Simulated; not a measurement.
**H_Al in AlH3 (R-3c), charge +1**

How does the lattice of AlH3 (R-3c) respond to H_Al at charge +1, and which states lie at the filling edge? The model is a cell of 64 host atoms with 1 Al taken out and 1 H put in.

Calculated with an electronic-structure code; plane-wave PAW DFT, r2SCAN; relaxation and single points of a defect supercell at fixed charge in a uniform background.

In doubt: warnings of the run leave room for a lower electronic state, so energies may not be the lowest and differences between runs may mislead.

**1. The starting structure**

The cell holds 64 atoms: 15 Al and 49 H. Its edges and angles: a = 9.364 Å, b = 9.364 Å, c = 9.364 Å, α = 56.5°, β = 56.5°, γ = 56.5°. It derives from AlH3 (space group R-3c). Nearest the centre at fractional (0.500, 0.500, 0.500): H58 at 0.00 Å, H23 at 1.71 Å, H43 at 1.71 Å, H13 at 1.71 Å, H38 at 1.71 Å, H28 at 1.71 Å, H56 at 1.71 Å, H39 at 3.20 Å. The cell carries charge +1.

Structure file:

```xyz
64
Lattice="4.4328 2.5593 7.8409 -4.4328 2.5593 7.8409 0.0000 -5.1186 7.8409" Properties=species:S:1:pos:R:3 pbc="T T T"
Al    0.0000    0.0000    5.8806
Al    0.0000    0.0000    0.0000
H    -0.8260    1.1286    4.9005
H     1.3904    0.1510    4.9005
H     0.5644    1.2796    6.8608
H    -1.3904   -0.1510    6.8608
H     0.8260   -1.1286    6.8608
H    -0.5644   -1.2796    4.9005
Al    0.0000   -2.5593    9.8011
Al    0.0000   -2.5593    3.9204
H    -0.8260   -1.4307    8.8210
H     1.3904   -2.4083    8.8210
H     0.5644   -1.2796   10.7812
H    -1.3904   -2.7103   10.7812
H     0.8260   -3.6879   10.7812
H    -0.5644   -3.8389    8.8210
Al   -2.2164    1.2796    9.8011
Al   -2.2164    1.2796    3.9204
H    -3.0424    2.4083    8.8210
H    -0.8260    1.4307    8.8210
H    -1.6520    2.5593   10.7812
H    -3.6068    1.1286   10.7812
H    -1.3904    0.1510   10.7812
H    -2.7808    0.0000    8.8210
Al   -2.2164   -1.2796   13.7215
Al   -2.2164   -1.2796    7.8409
H    -3.0424   -0.1510   12.7414
H    -0.8260   -1.1286   12.7414
H    -1.6520    0.0000   14.7016
H    -3.6068   -1.4307   14.7016
H    -1.3904   -2.4083   14.7016
H    -2.7808   -2.5593   12.7414
Al    2.2164    1.2796    9.8011
Al    2.2164    1.2796    3.9204
H     1.3904    2.4083    8.8210
H     3.6068    1.4307    8.8210
H     2.7808    2.5593   10.7812
H     0.8260    1.1286   10.7812
H     3.0424    0.1510   10.7812
H     1.6520    0.0000    8.8210
Al    2.2164   -1.2796   13.7215
Al    2.2164   -1.2796    7.8409
H     1.3904   -0.1510   12.7414
H     3.6068   -1.1286   12.7414
H     2.7808    0.0000   14.7016
H     0.8260   -1.4307   14.7016
H     3.0424   -2.4083   14.7016
H     1.6520   -2.5593   12.7414
Al    0.0000    2.5593   13.7215
Al    0.0000    2.5593    7.8409
H    -0.8260    3.6879   12.7414
H     1.3904    2.7103   12.7414
H     0.5644    3.8389   14.7016
H    -1.3904    2.4083   14.7016
H     0.8260    1.4307   14.7016
H    -0.5644    1.2796   12.7414
Al    0.0000    0.0000   17.6419
H     0.0000    0.0000   11.7613
H    -0.8260    1.1286   16.6618
H     1.3904    0.1510   16.6618
H     0.5644    1.2796   18.6220
H    -1.3904   -0.1510   18.6220
H     0.8260   -1.1286   18.6220
H    -0.5644   -1.2796   16.6618
```

Known beforehand: the electronic dielectric constant, (4.62, 4.62, 4.82), and the static one, (11.29, 11.29, 13.67), computed on the host (DFPT, PBEsol, on the r2SCAN cell), and a cell off the functional's own equilibrium shifts the ionic part.

The cell's shortest repeat is 8.9 Å.

Spin is on, and the cell's moment is fixed at 1 μB.

**2. Relaxing the atoms, r2SCAN**

Random displacements of about 0.05 Å break the site symmetry at the start, so that the relaxation can reach a distorted minimum if there is one. Forces are taken at the zone centre alone. The cell holds 1 electron fewer than the neutral one, with a uniform background that keeps it neutral on the whole. The electron count is odd, so at least one spin is unpaired; this run locks the moment at 1 μB.

Input file qp1_M1.relax_smeared/input.yaml:

```yaml
crystal:
  lattice:
    - [2.21641367, 1.27964705, 3.92043063]
    - [-2.21641367, 1.27964705, 3.92043063]
    - [0.0, -2.55929405, 3.92043065]
  atoms:
    - { symbol: Al, position: [0.5, 0.5, 0.5] }
    - { symbol: Al, position: [0.0, 0.0, 0.0] }
    - { symbol: H, position: [0.37732822, 0.75, 0.12267178] }
    - { symbol: H, position: [0.75, 0.12267178, 0.37732822] }
    - { symbol: H, position: [0.87732822, 0.62267178, 0.25] }
    - { symbol: H, position: [0.25, 0.87732822, 0.62267178] }
    - { symbol: H, position: [0.62267178, 0.25, 0.87732822] }
    - { symbol: H, position: [0.12267178, 0.37732822, 0.75] }
  supercell: [2, 2, 2]
  defects: [{ substitution: { at: 57, symbol: H } }]
total_charge: 1
basis:
  ecutwfc: 500
  xc_grid: 2
hamiltonian:
  xc: r2scan
kpoints:
  mp_grid: { grid: [1, 1, 1] }
magnetization:
  spin_polarized: true
  initial_magnetization: 1
  spin_locking: { lock_magnetization: hard }
scf:
  occupations: { method: fermi_dirac, width: 0.01 }
  max_iter: 100
output:
  forces: true
  charged_corrections:
    epsilon: [4.62, 4.62, 4.82]
    static_epsilon: [11.29, 11.29, 13.67]
relax:
  f_tol: 0.01
  max_steps: 80
  random_displacement: { amplitude: 0.05, seed: 2589 }
checkpoint:
  write: "../qp1_M1.relax_smeared.run"
  compress: false
  write_wavefunctions: true
  write_every: 100000
```

On the command line:

```bash
> dft run input.yaml --threads 4 --pin off --max-ram 7536MiB --backend cpu --events-out ev --progress --plain --runs-dir out
```

Numbers of over 12 decimals in the logs are rounded to 6 here.

What it wrote:

```text
[... repeated set-up lines and file paths are left out, and long positions are rounded to six places ...]
Warning: This run holds its total moment fixed (magnetization.spin_locking.lock_magnetization: hard) and mixes its density by anderson or broyden (scf.mixing.algorithm, typed or taken by auto). [...]
Engine: dft, aarch64-unknown-linux-gnu
Pseudopotentials: kind: paw
Pseudopotential: Al, paw, valence charge 3, recommended cutoff 500 eV (meta_gga), Al.paw
Pseudopotential: H, paw, valence charge 1, recommended cutoff 500 eV (meta_gga), H.paw
Functional definition: r2SCAN
  parameter k0 = 0.174
  parameter k1 = 0.065
  parameter a1 = 4.9479
  exchange = r2scan_x(k0 = k0, k1 = k1, a1 = a1)
  correlation = r2scan_c
Crystal: 64 atoms, lattice volume = 533.723 Å³
Basis set: ecut = 500 eV, 13541 PW (Γ), exchange–correlation on 144×144×144 points (8 copies of the dense FFT grid, shifted against one another)
Bands: 111, of which v1, the nominal top of the filled ones, is band 47 counted from 1 (46 counted from 0)
Symmetry: 1 space group operations
k-points: 1
Non-local potential: Al, projectors of the file, l = 0: 2, l = 1: 2, l = 2: 1
Non-local potential: H, projectors of the file, l = 0: 2, l = 1: 1
PAW form: soft (Blöchl's): semilocal exchange-correlation on the pseudo side does not see the compensation charge
PAW frozen core: Al, regenerated for the run's functional (the file was generated under x = pbe(κ = 0.804, μ = 0.219515), c = pbe(β = 0.066725))
PAW one-centre angular grid: Al, 302 points (default); XC on 160 Gauss nodes
PAW one-centre angular grid: H, 302 points (default); XC on 160 Gauss nodes
Starting moments: Σ|m| = 1 μB on 64 of 64 sites
Initial wavefunctions: pseudopotential atomic-orbital guess
Functional: x = r2scan, c = r2scan; τ floored in thin density (d = 2e-4 eV/Å³)
SCF iter   1: F=—  HF=-8885.851458 eV  |F-HF|=—  |Δ(HF+E_count)|=         —  Δρ=4.45e-2 (↑4.45e-2 ↓4.39e-2)  dr2=3.33e1  dr2_τ=8.26e-2  dr2_m=6.66e-2  M=1.000 μB ∫|m|=1.030 μB  β_m=1.20  ethr=3.10e-3  ⟨swp⟩=6.0  Hψ=1112  notcnv=0  defer=84
preconditioner: auto → Resta (q_TF=auto, 2.039 Å⁻¹)  ε∞=2.6  [insulator: Δε(μ)=0.204 eV  Ē_g=12.443 eV  σ=0.010 eV  W_gap=1.00  n_scr=64 (ndim 8)  ℏωp=15.5 eV  f_vac=0.000  D(μ)=0.01/eV (n_scr^D=0)  ε∞_Penn≈2.6]
spin=Collinear: Resta preconditioning applied to the charge; magnetization (m = ρ↑ − ρ↓) channel mixes plain (no charge-response kernel on spin).
SCF iter   2: F=—  HF=-8883.220002 eV  |F-HF|=—  |Δ(HF+E_count)|=    2.63e0  Δρ=3.12e-2 (↑3.12e-2 ↓3.10e-2)  dr2=1.65e1  dr2_τ=8.05e-2  dr2_m=5.35e-3  M=1.000 μB ∫|m|=1.219 μB  β_m=1.20  ethr=3.10e-3  ⟨swp⟩=3.0  Hψ=340  notcnv=0  defer=117  κ⁻¹=1.0e0(r=1)
SCF iter   3: F=—  HF=-8881.505440 eV  |F-HF|=—  |Δ(HF+E_count)|=    1.71e0  Δρ=9.58e-3 (↑9.58e-3 ↓6.49e-3)  dr2=2.31e0  dr2_τ=5.36e-3  dr2_m=7.19e-2  M=1.000 μB ∫|m|=1.758 μB  β_m=1.20  ethr=3.10e-3  ⟨swp⟩=2.5  Hψ=211  notcnv=0  defer=117  κ⁻¹=1.1e-2(r=2)
SCF iter   4: F=—  HF=-8881.460272 eV  |F-HF|=—  |Δ(HF+E_count)|=   4.52e-2  Δρ=7.67e-3 (↑7.67e-3 ↓5.12e-3)  dr2=1.33e0  dr2_τ=3.46e-3  dr2_m=3.95e-2  M=1.000 μB ∫|m|=1.765 μB  β_m=1.20  ethr=2.48e-3  ⟨swp⟩=1.5  Hψ=264  notcnv=0  defer=112  κ⁻¹=4.9e-3(r=3)
SCF iter   5: F=—  HF=-8881.429694 eV  |F-HF|=—  |Δ(HF+E_count)|=   3.06e-2  Δρ=2.82e-3 (↑2.68e-3 ↓2.82e-3)  dr2=1.68e-1  dr2_τ=1.09e-3  dr2_m=7.66e-3  M=1.000 μB ∫|m|=2.128 μB  β_m=1.20  ethr=1.43e-3  ⟨swp⟩=2.5  Hψ=216  notcnv=0  defer=112  κ⁻¹=1.6e-3(r=4)
SCF iter   6: F=—  HF=-8881.447701 eV  |F-HF|=—  |Δ(HF+E_count)|=   1.80e-2  Δρ=2.10e-3 (↑1.95e-3 ↓2.10e-3)  dr2=9.13e-2  dr2_τ=5.62e-4  dr2_m=4.75e-3  M=1.000 μB ∫|m|=2.256 μB  β_m=1.20  ethr=1.81e-4  ⟨swp⟩=2.0  Hψ=278  notcnv=0  defer=112  κ⁻¹=4.4e-4(r=5)
SCF iter   7: F=—  HF=-8881.464709 eV  |F-HF|=—  |Δ(HF+E_count)|=   1.70e-2  Δρ=9.94e-4 (↑9.25e-4 ↓9.94e-4)  dr2=2.59e-2  dr2_τ=1.20e-4  dr2_m=4.88e-4  M=1.000 μB ∫|m|=2.430 μB  β_m=1.20  ethr=9.82e-5  ⟨swp⟩=2.5  Hψ=219  notcnv=0  defer=112  κ⁻¹=1.7e-4(r=6)
SCF iter   8: F=—  HF=-8881.466530 eV  |F-HF|=—  |Δ(HF+E_count)|=   1.82e-3  Δρ=1.14e-3 (↑1.14e-3 ↓4.74e-4)  dr2=1.54e-2  dr2_τ=5.11e-5  dr2_m=1.68e-3  M=1.000 μB ∫|m|=2.502 μB  β_m=1.20  ethr=2.78e-5  ⟨swp⟩=2.5  Hψ=219  notcnv=0  defer=112  κ⁻¹=6.0e-5(r=7)
SCF iter   9: F=—  HF=-8881.469211 eV  |F-HF|=—  |Δ(HF+E_count)|=   2.68e-3  Δρ=9.78e-4 (↑9.78e-4 ↓3.57e-4)  dr2=1.14e-2  dr2_τ=4.01e-5  dr2_m=1.02e-3  M=1.000 μB ∫|m|=2.444 μB  β_m=1.20  ethr=1.66e-5  ⟨swp⟩=2.0  Hψ=198  notcnv=0  defer=112  κ⁻¹=4.1e-5(r=8)
SCF iter  10: F=—  HF=-8881.471108 eV  |F-HF|=—  |Δ(HF+E_count)|=   1.90e-3  Δρ=9.83e-4 (↑9.83e-4 ↓3.61e-4)  dr2=1.35e-2  dr2_τ=4.68e-5  dr2_m=7.74e-4  M=1.000 μB ∫|m|=2.271 μB  β_m=1.20  ethr=1.23e-5  ⟨swp⟩=2.0  Hψ=289  notcnv=0  defer=112  κ⁻¹=1.4e-5(r=8)
SCF iter  11: F=—  HF=-8881.471038 eV  |F-HF|=—  |Δ(HF+E_count)|=   7.01e-5  Δρ=9.64e-4 (↑9.64e-4 ↓3.66e-4)  dr2=1.30e-2  dr2_τ=4.66e-5  dr2_m=7.28e-4  M=1.000 μB ∫|m|=2.267 μB  β_m=1.20  ethr=1.23e-5  ⟨swp⟩=1.0  Hψ=110  notcnv=0  defer=112  κ⁻¹=1.2e-6(r=8)
SCF iter  12: F=—  HF=-8881.470601 eV  |F-HF|=—  |Δ(HF+E_count)|=   4.37e-4  Δρ=7.24e-4 (↑7.24e-4 ↓3.29e-4)  dr2=7.21e-3  dr2_τ=3.11e-5  dr2_m=4.00e-4  M=1.000 μB ∫|m|=2.304 μB  β_m=1.20  ethr=1.23e-5  ⟨swp⟩=1.5  Hψ=111  notcnv=0  defer=112  κ⁻¹=2.6e-6(r=8)
SCF iter  13: F=—  HF=-8881.473542 eV  |F-HF|=—  |Δ(HF+E_count)|=   2.94e-3  Δρ=1.20e-3 (↑1.20e-3 ↓3.66e-4)  dr2=2.41e-2  dr2_τ=3.62e-5  dr2_m=1.47e-3  M=1.000 μB ∫|m|=2.323 μB  β_m=1.20  ethr=7.75e-6  ⟨swp⟩=3.0  Hψ=233  notcnv=0  defer=112  κ⁻¹=2.2e-5(r=8)
SCF iter  14: F=—  HF=-8881.471821 eV  |F-HF|=—  |Δ(HF+E_count)|=   1.72e-3  Δρ=3.01e-4 (↑3.01e-4 ↓2.17e-4)  dr2=1.72e-3  dr2_τ=6.92e-6  dr2_m=1.15e-4  M=1.000 μB ∫|m|=2.277 μB  β_m=1.20  ethr=7.75e-6  ⟨swp⟩=2.5  Hψ=202  notcnv=0  defer=112  κ⁻¹=3.9e-5(r=8)
SCF iter  15: F=—  HF=-8881.472115 eV  |F-HF|=—  |Δ(HF+E_count)|=   2.94e-4  Δρ=1.96e-4 (↑1.96e-4 ↓1.36e-4)  dr2=5.25e-4  dr2_τ=2.34e-6  dr2_m=6.60e-5  M=1.000 μB ∫|m|=2.276 μB  β_m=1.20  ethr=1.85e-6  ⟨swp⟩=2.0  Hψ=248  notcnv=0  defer=112  κ⁻¹=1.5e-5(r=8)
SCF iter  16: F=—  HF=-8881.472455 eV  |F-HF|=—  |Δ(HF+E_count)|=   3.40e-4  Δρ=2.38e-4 (↑2.38e-4 ↓9.11e-5)  dr2=6.82e-4  dr2_τ=1.80e-6  dr2_m=8.52e-5  M=1.000 μB ∫|m|=2.254 μB  β_m=1.20  ethr=5.65e-7  ⟨swp⟩=2.0  Hψ=293  notcnv=0  defer=112  κ⁻¹=1.4e-5(r=8)
SCF iter  17: F=—  HF=-8881.472563 eV  |F-HF|=—  |Δ(HF+E_count)|=   1.08e-4  Δρ=1.60e-4 (↑1.60e-4 ↓1.05e-4)  dr2=2.95e-4  dr2_τ=1.34e-6  dr2_m=5.30e-5  M=1.000 μB ∫|m|=2.232 μB  β_m=1.20  ethr=5.65e-7  ⟨swp⟩=2.0  Hψ=196  notcnv=0  defer=112  κ⁻¹=2.1e-5(r=8)
[...]
relax step  27: F+E_penalty+E_count = -8889.54747776 eV  Δ(F+E_penalty+E_count) = -1.580e-3 eV  max|allowed force component| = 2.302e-1 eV/Å  Δτ_max = 0.0492 Å  (10 SCF iters, accepted)
relax step  28: F+E_penalty+E_count = -8889.54816526 eV  Δ(F+E_penalty+E_count) = -6.875e-4 eV  max|allowed force component| = 5.930e-2 eV/Å  Δτ_max = 0.0500 Å  (5 SCF iters, dr2 threshold 4.65e-5 eV, accepted)
relax step  29: F+E_penalty+E_count = -8889.54946381 eV  Δ(F+E_penalty+E_count) = -1.299e-3 eV  max|allowed force component| = 5.181e-2 eV/Å  Δτ_max = 0.0395 Å  (9 SCF iters, dr2 threshold 2.33e-7 eV, accepted)
relax step  30: F+E_penalty+E_count = -8889.54956695 eV  Δ(F+E_penalty+E_count) = -1.031e-4 eV  max|allowed force component| = 2.332e-2 eV/Å  Δτ_max = 0.0127 Å  (7 SCF iters, dr2 threshold 1.78e-7 eV, accepted)
relax step  31: F+E_penalty+E_count = -8889.54972330 eV  Δ(F+E_penalty+E_count) = -1.564e-4 eV  max|allowed force component| = 6.360e-3 eV/Å  Δτ_max = 0.0109 Å  (7 SCF iters, dr2 threshold 1.10e-7 eV, accepted)
iter 1 solved again at ethr=1.07e-11 eV; its pass at ethr=3.10e-3 eV (dr2=9.98e-9 eV) is discarded
SCF iter   1: F=—  HF=-8889.549723 eV  |F-HF|=—  |Δ(HF+E_count)|=         —  Δρ=7.16e-7 (↑7.05e-7 ↓7.16e-7)  dr2=9.98e-9  dr2_τ=7.73e-11  dr2_m=9.43e-11  M=1.000 μB ∫|m|=1.139 μB  β_m=1.20  ethr=1.07e-11  ⟨swp⟩=1.0  Hψ=620  notcnv=0  defer=114
SCF iter   2: F=-8889.549723 eV  HF=-8889.549723 eV  |F-HF|=4.17e-9  |Δ(HF+E_count)|=   3.60e-9  Δρ=5.18e-7 (↑5.16e-7 ↓5.18e-7)  dr2=5.55e-9  dr2_τ=3.78e-11  dr2_m=4.73e-12  M=1.000 μB ∫|m|=1.139 μB  ethr=1.07e-11  ⟨swp⟩=2.0  Hψ=323  notcnv=0
SCF 32 converged in 2 iterations: F = -8889.549723 eV  dr2 = 5.55e-9
relax step  32: F+E_penalty+E_count = -8889.54972330 eV  Δ(F+E_penalty+E_count) = -9.532e-10 eV  max|allowed force component| = 6.361e-3 eV/Å  Δτ_max = 0.0000 Å  (2 SCF iters, accepted)
NSCF: frozen V_eff on 1 k-points
the band table was solved once a step of the walk had ended and its energy, with any forces and stress, was formed, with the checks that follow a solve (1361 applications of the Hamiltonian). They found nothing against the state; [...]
iter 1 solved again at ethr=5.94e-12 eV; its pass at ethr=3.10e-3 eV (dr2=5.53e-9 eV) is discarded
SCF iter   1: F=—  HF=-8889.549723 eV  |F-HF|=—  |Δ(HF+E_count)|=         —  Δρ=5.17e-7 (↑5.15e-7 ↓5.17e-7)  dr2=5.53e-9  dr2_τ=3.78e-11  dr2_m=4.53e-12  M=1.000 μB ∫|m|=1.139 μB  β_m=1.20  ethr=5.94e-12  ⟨swp⟩=1.0  Hψ=620  notcnv=0
SCF iter   2: F=-8889.549723 eV  HF=-8889.549723 eV  |F-HF|=2.62e-9  |Δ(HF+E_count)|=   2.00e-9  Δρ=3.87e-7 (↑3.84e-7 ↓3.87e-7)  dr2=3.14e-9  dr2_τ=2.09e-11  dr2_m=2.71e-13  M=1.000 μB ∫|m|=1.139 μB  ethr=5.94e-12  ⟨swp⟩=2.0  Hψ=323  notcnv=0
SCF 33 converged in 2 iterations: F = -8889.549723 eV  dr2 = 3.14e-9
NSCF: frozen V_eff on 1 k-points
the band table was solved once a step of the walk had ended and its energy, with any forces and stress, was formed, with the checks that follow a solve (908 applications of the Hamiltonian). They found nothing against the state; [...]
SCF converged after 2 iterations
Stability not checked: this state was not tested for a lower state beside it, because the mixer in use, unlike msr1, does not test its closes by its own steps (another_mixer; see scf.mixing.algorithm and scf.lower_state_search)
Magnetization: 1.0000 μB (47.0000 up, 46.0000 down)
Absolute magnetization: 1.1449 μB (∫|ρ↑−ρ↓|, with the PAW one-centre terms)
Spin contamination: 0.0061 ħ² per cell (⟨S²⟩ above its minimum at these occupations)
Per-site moments (μB) at R_I (Å): [(0.00206764, 0.706524), (0.000145531, 0.694593), (0.00033867, 0.703437), [... 61 left out ...]
Free energy (F): -8889.549723 eV
Harris-Foulkes:  -8889.549723 eV  (|F-HF|=2.62e-9)
Internal energy: -8889.549723 eV  (E = F + TS)
E sigma→0 (E₀):  -8889.549723 eV
Fermi energy:    3.420173 (↑ 3.421688, ↓ 2.241874) eV
--- Per-component energies (eV) ---
  E_band       = -251.818843
  E_kinetic    = 1055.500868
  E_local      = -822.348152  (includes V_loc(G=0)·N_el)
  E_nonlocal   = 208.026785
  E_hartree    = 219.414958
  E_xc         = -1002.210011
  E_vxc        = -1092.310646  (∫ρ·V_xc dr)
  E_paw        = -7122.210626  (= ΣΔE_a)
  E_vpaw       = -85.065758  (= ΣTr[D̂ρ^β])
  E_aug_tail   = -0.023152  (compensation charges beyond the density's cutoff)
  E_vtau       = 45.571375  (kinetic-family band-sum trace: ∫τ·v_τ [+ j·A + Jᵃ·Aᵃ] dr)
  E_ewald      = -1424.798773
  E_core_change = -0.901621  (= ΣΔE_core)
  E_smearing   = -0.000000  (= −TS)
  E_closure    = 0.000000  (closes the sum)
  E_deformation_potential = 9.843687  (in the stress; not in F)
  Σ components = -8889.549723   (vs F -8889.549723, Δ=0.00e0)
--- Forces (eV/Å), atoms counted from 1 ---
  atom   1  Al    -0.00058373     0.00019109     0.00085720
  atom   2  Al    -0.00001964     0.00161843    -0.00139098
  [... 10 atoms left out ...]
  atom  13  H     -0.00347009     0.00115580    -0.00002070
  atom  14  H     -0.00016875     0.00002446    -0.00114957
  [... 6 atoms left out ...]
  atom  21  H      0.00030454    -0.00076036     0.00036463
  [... 1 atom left out ...]
  atom  23  H      0.00003091    -0.00009140    -0.00087629
  [... 4 atoms left out ...]
  atom  28  H     -0.00543410     0.00055277    -0.00067441
  [... 9 atoms left out ...]
  atom  38  H      0.00187446    -0.00047222     0.00121094
  atom  39  H     -0.00030444     0.00001567    -0.00059915
  [... 3 atoms left out ...]
  atom  43  H      0.00636091     0.00157951     0.00150071
  [... 12 atoms left out ...]
  atom  56  H      0.00231150    -0.00110818     0.00128071
  [... 1 atom left out ...]
  atom  58  H     -0.00132622     0.00237337    -0.00288709
  [... 6 atoms left out ...]
  max |Σ_I F_I| component: 3.35e-4 eV/Å
--- Charged-cell corrections in eV (Makov–Payne, q = +1.000 e, ε = [11.290, 11.290, 13.670]) ---
  F (periodic)     = -8889.549723  (uncorrected; the corrections below are reported, never added to it)
  E_corr1          = +0.213037  (monopole, q²α_M/2ε̄L, of the cell on which ε is isotropic)
  F Makov-Payne    = -8889.336686  (F + E_corr1; no measured alignment; for a localised charge, not one spread in a band: unchecked)
  no potential alignment in this run, which stands beside a crystal: run the host's input off dft write-host-input, and read the two finished runs by dft place-levels (neither reads a slab, a wire or a sheet, whose cell leaves a vacuum)
--- Band table (eV) ---
  k-point 0 ↑: bands = ["-8.3917", "-6.8483", "-6.5482", "-6.2334", [... 103 left out ...] "12.9820", "13.0678", "13.2846", "13.4349"]
  k-point 0 ↓: bands = ["-8.3352", "-6.8275", "-6.5061", "-6.1119", [... 103 left out ...] "13.0533", "13.1133", "13.3287", "13.5087"]
--- Relaxed structure (32 steps of the walk, 29 accepted, 0 SCFs on fresh bases) ---
  F+E_penalty+E_count = -8889.54972330 eV   max|allowed force component| = 6.361e-3 eV/Å
  atoms:
    - { symbol: Al, position: [0.254996, 0.248704, 0.246024] }
    - { symbol: Al, position: [0.018012, -0.014201, -0.009390] }
    [... 10 atoms left out ...]
    - { symbol: H, position: [0.426170, 0.369813, 0.566566] }
    - { symbol: H, position: [0.134883, 0.437563, 0.797828] }
    [... 6 atoms left out ...]
    - { symbol: H, position: [0.441891, 0.809037, 0.123058] }
    [... 1 atom left out ...]
    - { symbol: H, position: [0.300430, 0.622048, 0.441254] }
    [... 4 atoms left out ...]
    - { symbol: H, position: [0.441873, 0.532054, 0.678743] }
    [... 9 atoms left out ...]
    - { symbol: H, position: [0.483574, 0.276825, 0.616746] }
    - { symbol: H, position: [0.803734, 0.149721, 0.431805] }
    [... 3 atoms left out ...]
    - { symbol: H, position: [0.554736, 0.453750, 0.663791] }
    [... 12 atoms left out ...]
    - { symbol: H, position: [0.545742, 0.691111, 0.410146] }
    [... 1 atom left out ...]
    - { symbol: H, position: [0.538329, 0.706702, 0.325624] }
    [... 6 atoms left out ...]
```

Wall time 6.3 min (4 threads of Arm Neoverse V2, shared host); peak memory 1.1 GiB; 25 min of CPU time.

(Part 1 of 2 ends here.)

[Logs are printed without paths, hosts, clocks, repeated set-up lines and the standing remarks that a program may print on its own settings, such as how far it seeks lower states.]

[Hosts, paths, dates, database ids (printed as entryN), source tags and the programs' standing remarks are cut or masked in the printed files.]

[A defect's name tells the site on which it was built; relaxed atoms can leave that site.]

[For some hosts the program warned that the k-mesh of the response run may be too coarse for force constants and the static dielectric constant; such warnings are not shown here.]
